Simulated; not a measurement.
# V_B (+1) in a 54-atom cell of BP (F-43m), part 2 of 2

Wanted: the geometry of V_B at charge +1 in BP (F-43m), and the states that it brings. We take a cell of 54 host atoms with 1 B taken out.

Plane-wave PAW DFT, r2SCAN; relaxation and single points of a defect supercell at fixed charge in a uniform background.

So far: Starting point; Relaxation, r2SCAN.

## 3. Levels and charges at this geometry

Level of this step: plane-wave PAW DFT, r2SCAN; single point of a charged defect supercell on the structure relaxed with r2SCAN; PAW set soft_1.

This run also reports how far each state near the gap is spread.

Contents of qp1.point/input.yaml:

```yaml
crystal:
  checkpoint: "../qp1.relax.run"
  host: checkpoint
total_charge: 1
basis:
  ecutwfc: 500
  xc_grid: 2
hamiltonian:
  xc: r2scan
  pseudopotentials: { kind: paw, paw: { folder: soft_1 } }
kpoints:
  mp_grid: { grid: [2, 2, 2], shift: [0.5, 0.5, 0.5] }
scf:
  occupations: { method: fixed }
  max_iter: 80
output:
  forces: true
  eigenvalues: true
  charged_corrections:
    epsilon: 9.31
    static_epsilon: 9.42
    defect_position: [0.666667, 0.333333, 0.666667]
  eigenstates: { localisation: true }
  populations: true
  band_densities: [{ bands: [v1, v1] }, { bands: [c1, c1] }]
  write_density: true
  write_potential: true
  volumetric_format: npy
checkpoint:
  read: "../qp1.relax.run"
  write: "../qp1.point.run"
  compress: false
  write_wavefunctions: false
  write_every: 100000
```

Started as:

```console
$ dft run input.yaml --threads 4 --pin off --max-ram 7536MiB --backend cpu --events-out ev --progress --plain --runs-dir out
```

Numbers of over 12 decimals in the logs are rounded to 6 here.

The log of the run:

```text
[...]
crystal.checkpoint: the structure is that of <dir>, a `relax` run, at its step 6: its result, under r2scan at a charge of 1 e; 53 atoms read, 0 with a starting moment; crystal.structure_sha256 for this input is
[...]
Crystal: 53 atoms, lattice volume = 602.196 Å³
Basis set: ecut = 500 eV, 15353 PW (Γ), exchange–correlation on 144×144×144 points (8 copies of the dense FFT grid, shifted against one another)
Bands: 159, of which v1, the nominal top of the filled ones, is band 106 counted from 1 (105 counted from 0)
Symmetry: 1 space group operations
[...]
k-points: 4 of 8 (time reversal used)
[...]
Stability of the state it starts from, as read at its close in the unpolarized treatment: not read negative (Ritz values of 1 − χ₀K, real part plus size of imaginary part, from 1.0 to 1.7, by its mixing steps under no symmetry)
[...]
SCF iter   1: F=—  HF=-24599.235525 eV  |F-HF|=—  |Δ(HF+E_count)|=         —  Δρ=7.70e-7  dr2=3.79e-9  dr2_τ=7.16e-11  ethr=5.69e-12  ⟨swp⟩=3.0  Hψ=1489  notcnv=0
[...]
SCF iter   2: F=-24599.235525 eV  HF=-24599.235525 eV  |F-HF|=1.43e-9  |Δ(HF+E_count)|=   1.98e-9  Δρ=5.06e-7  dr2=1.58e-9  dr2_τ=2.16e-11  ethr=1.79e-12  ⟨swp⟩=9.0  Hψ=2910  notcnv=0
SCF 1 converged in 2 iterations: F = -24599.235525 eV  dr2 = 1.58e-9
[...]
SCF converged after 2 iterations
Free energy (F): -24599.235525 eV
[...]
Internal energy: -24599.235525 eV  (E = F + TS)
E sigma→0 (E₀):  -24599.235525 eV
Fermi energy:    9.719818 eV
[...]
--- Forces (eV/Å), atoms counted from 1 ---
  atom   1  B     -0.00153436     0.00044098    -0.00121903
  atom   2  P     -0.00191777     0.00512282     0.00064261
  [... 2 atoms left out ...]
  atom   5  B     -0.00288652     0.00334877    -0.00308206
  [... 3 atoms left out ...]
  atom   9  B     -0.00353330    -0.00419532     0.00328665
  [... 1 atom left out ...]
  atom  11  B     -0.00165231     0.00038824     0.00434180
  [... 10 atoms left out ...]
  atom  22  P     -0.00387129    -0.00479471    -0.00583089
  [... 1 atom left out ...]
  atom  24  P     -0.00173164    -0.00364788     0.00743862
  [... 3 atoms left out ...]
  atom  28  P      0.00223881    -0.00034300    -0.00197226
  [... 11 atoms left out ...]
  atom  40  P      0.00515684     0.00011538    -0.00130566
  [... 2 atoms left out ...]
  atom  43  B      0.00524153     0.00119417    -0.00285940
  [... 6 atoms left out ...]
  atom  50  B     -0.00305214    -0.00046689     0.00072159
  [... 1 atom left out ...]
  atom  52  B      0.00098798     0.00153343     0.00032169
  [... 1 atom left out ...]
  max |Σ_I F_I| component: 1.25e-3 eV/Å
--- Charged-cell corrections in eV (Makov–Payne, q = +1.000 e, ε = 9.310 of the electrons, 9.420 with the ions) ---
[...]
E_corr1          = +0.264504  (monopole, q²α_M/2εL)
  F Makov-Payne    = n/a  (the rows are of the electrons' constant alone; dft place-levels tells what screens the charge)
[...]
--- Band table (eV) ---
[...]
[... further k-points left out ...]
--- Löwdin populations: 53 sites ---
  site symbol       q [e]
     0      B      3.6630
     1      P      4.2293
  [... 2 atoms left out ...]
     4      B      3.6427
  [... 3 atoms left out ...]
     8      B      3.6429
  [... 1 atom left out ...]
    10      B      3.6472
  [... 10 atoms left out ...]
    21      P      4.4177
  [... 1 atom left out ...]
    23      P      4.4402
  [... 3 atoms left out ...]
    27      P      4.4409
  [... 11 atoms left out ...]
    39      P      4.4406
  [... 2 atoms left out ...]
    42      B      3.6472
  [... 6 atoms left out ...]
    49      B      3.6427
  [... 1 atom left out ...]
    51      B      3.6471
  [... 1 atom left out ...]
  spilling = 0.008575 (of n_electrons = 212.000000)
--- Band densities, each state counted as filled ---
  window                                       electrons  max residual (eV)  cut levels
  bands: [v1, v1]                               2.000000             1.3e-9           0
  bands: [c1, c1]                               2.000000             2.9e-5           1
```

Elapsed: 26 s, on 4 threads of Arm Neoverse V1, shared host; peak memory 2.4 GiB; 1.7 min of CPU time.

From eigenstates.tsv, first k-point; energies on the run's zero. The participation number counts the atoms that a state is spread over, of 53; bands count from 0.

| spin | band | energy (eV) | occupation | participation | largest share on | share |
| --- | --- | --- | --- | --- | --- | --- |
| both | 100 | 8.312 | 2.00 | 44.9 | P42 | 0.04 |
| both | 101 | 8.312 | 2.00 | 44.9 | P46 | 0.03 |
| both | 102 | 8.405 | 2.00 | 41.6 | P47 | 0.04 |
| both | 103 | 9.058 | 2.00 | 40.7 | P28 | 0.06 |
| both | 104 | 9.058 | 2.00 | 40.6 | P24 | 0.05 |
| both | 105 | 9.720 | 2.00 | 7.4 | P22 | 0.34 |
| both | 106 | 10.379 | 0.00 | 9.9 | P24 | 0.27 |
| both | 107 | 10.379 | 0.00 | 9.9 | P28 | 0.24 |
| both | 108 | 11.593 | 0.00 | 51.7 | P53 | 0.03 |
| both | 109 | 11.593 | 0.00 | 51.7 | P44 | 0.03 |
| both | 110 | 11.607 | 0.00 | 51.6 | P18 | 0.03 |

Under r2SCAN at the first k-point of a 2×2×2 shifted mesh, the highest filled state is spread over 7 of 53 atoms, and the lowest empty one, 0.66 eV above it, is spread over 10 of 53 atoms.

Löwdin populations of the atoms near the centre, and their excess over far atoms of the same element, which can also hold differences between inequivalent host sites (the log counts sites from 0):

| atom | distance from the centre (Å) | electrons | excess |
| --- | --- | --- | --- |
| P40 | 1.96 | 4.441 | 0.207 |
| P28 | 1.96 | 4.441 | 0.207 |
| P24 | 1.96 | 4.440 | 0.206 |
| P22 | 2.01 | 4.418 | 0.184 |
| B11 | 3.14 | 3.647 | -0.016 |
| B9 | 3.14 | 3.643 | -0.020 |
| B5 | 3.14 | 3.643 | -0.021 |
| B52 | 3.14 | 3.647 | -0.016 |

Smooth density of the highest filled band in the ac plane at fractional y = 0.333, through the centre, with atoms of B within 0.45 Å of it.

Ten steps, logarithmic in the rise over the least value, from '_' (0.000 Å⁻³) to '@' (0.068 Å⁻³), each cell a mean:
```
--------..::==++++==++++++==++****##**====--::--==++++
==....::::::==++++==------====++++++++==----::::==++++
--..__..::::::--==--....==**##%%##**==--::::::::::--==
::..____..::::::::......==##@@@@@@%%**--....::::::::::
..________..::--::..__..--++##@@@@@@##++::....::----::
--::......::------::....::==++##%%%%##++==::....------
++++==------==++--====----==++++++****++++++--::--====
**##**++++++******++**++++**##**++====**####**++==**++
++**##********####++****++##%%@@##**==++##%%@@##++**##
**==++**##********====**++**%%@@@@%%++++##@@@@@@##++**
++==--==****++**++==--==++++**%%@@@@##++**%%@@@@##==++
++==--::--========--::--++++==**%%%%##++==**##%%**==++
++==--....::::----::..::--++++++++**++==----++++++--++
++++--::..__..::::..__..::--==++****==--....::::::--++
**++==::......::::::..__....::==++****==..____....--++
++++==--::::------::::::..::--======++==--....::--====
==++++====--======--::::::--++++**##**==----::::==++++
====++++**++======--::::::--++**####**++----::::==++++
----==++****++==--::::..::--++******++==--::::::::----
....::==++****++--::..__..::++******++--::....::::::::
..____::==++**++==::........==**##**++--..______::::::
--..____::--==++++==------::::==**##**==::________::--
++==::____::--==++++++++========++**##++--..__......--
==++--....::--====++****++++++++++++****==::..::--==--
```
Columns run along a (9.5 Å), rows up along c (9.5 Å). Atoms in or near the plane, at fractional coordinates: B at (0.00, 0.00), B at (0.00, 0.33), B at (0.00, 0.67), B at (0.33, 0.00), B at (0.33, 0.33), B at (0.33, 0.67), B at (0.67, 0.00), B at (0.67, 0.33).

Smooth density of the lowest empty band in the ac plane at fractional y = 0.333, through the centre, with atoms of B within 0.45 Å of it.

Ten steps, logarithmic in the rise over the least value, from '_' (0.00 Å⁻³) to '@' (0.15 Å⁻³), each cell a mean:
```
......____..::::----==--------==++**++--....____..::::
....____....::::------------::--====++==::........::..
________..::::::::......--==++++++--::::::..____......
__________..::--::______::++**####**==::..________..__
____________::----..____::--++######++--::______......
::............::----....::----==++**++==--::__..::....
==--::::::--==----==--..--++++==------====--::..----::
==++++----++++**++==++::--**####++::..--++++==----++++
==++++++==++**##**==++==--**%%@@%%**::--++****++--++**
++==++++====******====++--==%%@@@@%%++--++**##**====++
==----====--==++++==::==++--++%%@@@@##++==++####++--==
==--::::----::--==--..--==++====##%%##++--==++**==::--
--::..__..::::..::..__..--==++==--==++==--::----------
::::..______......______..::==++==--::..........::----
::....__________....______..::--==++++--..______..--==
::::::::::............__..::--==========--::....::----
--======--::::::::........--++******++------::::::----
::--======--::::::..__....::==**####**==..::--::::::::
..::::--==--::::::..____..::--==****++==::..::::::::::
____..::--====----..____..::==========--::____........
________::--====--::______::--++++==--::..____________
__________::--====::..__....::==++++==::..____________
..________..::====::....::::----==**++==::________....
....______..::----::::::----====++======::..____......
```
Columns run along a (9.5 Å), rows up along c (9.5 Å). Atoms in or near the plane, at fractional coordinates: B at (0.00, 0.00), B at (0.00, 0.33), B at (0.00, 0.67), B at (0.33, 0.00), B at (0.33, 0.33), B at (0.33, 0.67), B at (0.67, 0.00), B at (0.67, 0.33).

Electrostatic potential energy in the ac plane at fractional y = 0.333, through the centre, with atoms of B within 0.45 Å of it. With pseudopotentials it is smooth inside the atoms' cores, unlike the true potential.

Ten even steps from '_' (-32 eV) to '@' (13 eV), each cell a mean:
```
____++%%######**::____++####**##**::____++%%########::
++==**##++--==**##====**##++--==**##====**##++--==**##
%%%%%%%%**::..==##%%%%%%%%**::..==##%%%%%%%%**::..==##
%%@@@@@@%%**====##%%@@@@@@%%**====##@@@@@@@@%%**====##
@@@@@@@@@@%%######@@@@@@@@@@@@%%##%%@@@@@@@@@@%%######
%%@@@@@@@@@@%%####%%@@@@@@@@@@@@@@@@@@@@@@@@@@@@%%####
--##@@@@@@@@##--..--##@@@@@@@@@@@@@@@@@@@@@@@@@@##--..
__::##%%@@@@%%==____::##@@@@@@@@@@@@@@@@@@@@@@@@%%--__
__..++%%########::____++%%####%%@@@@@@@@@@%%######**::
++==####++--==**##++==**##++--++##@@@@@@@@%%**--==**##
%%%%%%%%**::..==##%%%%%%%%**::::++%%@@@@@@@@##--..--##
%%@@@@@@%%**--==##%%@@@@@@%%++--==##@@@@@@@@%%**====**
%%@@@@@@@@%%######%%@@@@@@@@%%####%%@@@@@@@@@@%%######
%%@@@@@@@@@@%%####%%@@@@@@@@@@%%####%%@@@@@@@@@@%%####
--##@@@@@@@@##--..--##@@@@@@@@%%==..--##@@@@@@@@##--..
__::##%%%%%%%%==____::##%%%%%%%%==____::##%%@@%%%%--__
__..++%%########::____++%%########::____++%%######**::
++==####++--==**##++==**##++--==**##++==**##++--==**##
%%%%%%%%**::..==##%%%%%%%%**::..==##%%%%%%%%**::..==##
%%@@@@@@%%**====##%%@@@@@@%%**====##%%@@@@@@%%**====##
@@@@@@@@@@%%######%%@@@@@@@@%%######@@@@@@@@@@%%######
%%@@@@@@@@@@%%####%%@@@@@@@@@@%%####%%@@@@@@@@@@%%####
--##@@@@@@@@%%==..--##@@@@@@@@%%==..--##@@@@@@@@##--..
__::##%%%%%%%%==____::##%%%%%%%%==____::##%%%%%%%%==__
```
Columns run along a (9.5 Å; values clipped at the 3rd and 97th percentile), rows up along c (9.5 Å). Atoms in or near the plane, at fractional coordinates: B at (0.00, 0.00), B at (0.00, 0.33), B at (0.00, 0.67), B at (0.33, 0.00), B at (0.33, 0.33), B at (0.33, 0.67), B at (0.67, 0.00), B at (0.67, 0.33).

From the caveats of place-levels on the r2SCAN run of this state at a 2×2×2 shifted mesh, each cut to its opening words:

- charge +1: it parts from the run at its places by a charge that spreads by about 1.4 Å along one vector (1.3 Å or more is wide), by its potential at epsilon 9.31, taken [...]
- charge +1: its alignment with the host at atomic sites is doubtful: the mean over the far sites moves by -0.1999 eV from their farther parts to their nearer, more than [...]

## 4. What came out

```yaml
charge: +1
total_moment: none, the run has no spin polarisation
energy_gained_in_the_first_finished_relaxation_of_this_state_as_set_up: 1.70 eV, from the randomly displaced start
largest_displacement_from_the_ideal_sites: 0.07 Å
atoms_nearest_to_the_centre: P 1.96, P 1.96, P 1.96, P 2.01, B 3.14, B 3.14, B 3.14, B 3.14, B 3.14, B 3.14, B 3.14, B 3.14, B 3.14, B 3.15 Å
highest_filled_state_at_the_first_k_point: spread over 7 of 53 atoms
lowest_empty_state_at_the_first_k_point: 0.66 eV above it, spread over 10 of 53 atoms
```

What this shows: At charge +1 the cell relaxes by 1.70 eV from its start (a figure that depends in part on that start) in its first finished relaxation; after the last one (r2SCAN) atoms stand up to 0.07 Å from the ideal sites; at the first k-point the highest filled state is spread over 7 of 53 atoms and the lowest empty one lies 0.66 eV above it. place-levels (r2SCAN) holds charge +1 at 0 μB (lowest) and 2 μB (0.50 eV over the lowest), and puts (+1/0) at 0.21 eV above the valence top, with a gap of 1.34 eV. The energy fell by 1.699 eV from the randomly displaced start; against the sites as typed, P22 ends farthest off, by 0.07 Å, once the mean shift is taken out. Against a neutral run at the same places, place-levels reads the difference in charge as wide (1.36 Å where it is widest against the cell, wide from 1.34 Å); the carrier so read can be that of either run. What this leaves open: r2SCAN makes the gap too small and tends to spread out bound carriers.

[Logs are printed without paths, hosts, clocks, repeated set-up lines and the standing remarks that a program may print on its own settings, such as how far it seeks lower states.]

[Hosts, paths, dates, database ids (printed as entryN), source tags and the programs' standing remarks are cut or masked in the printed files.]

[A defect's name tells the site on which it was built; relaxed atoms can leave that site.]

[For some hosts the program warned that the k-mesh of the response run may be too coarse for force constants and the static dielectric constant; such warnings are not shown here.]
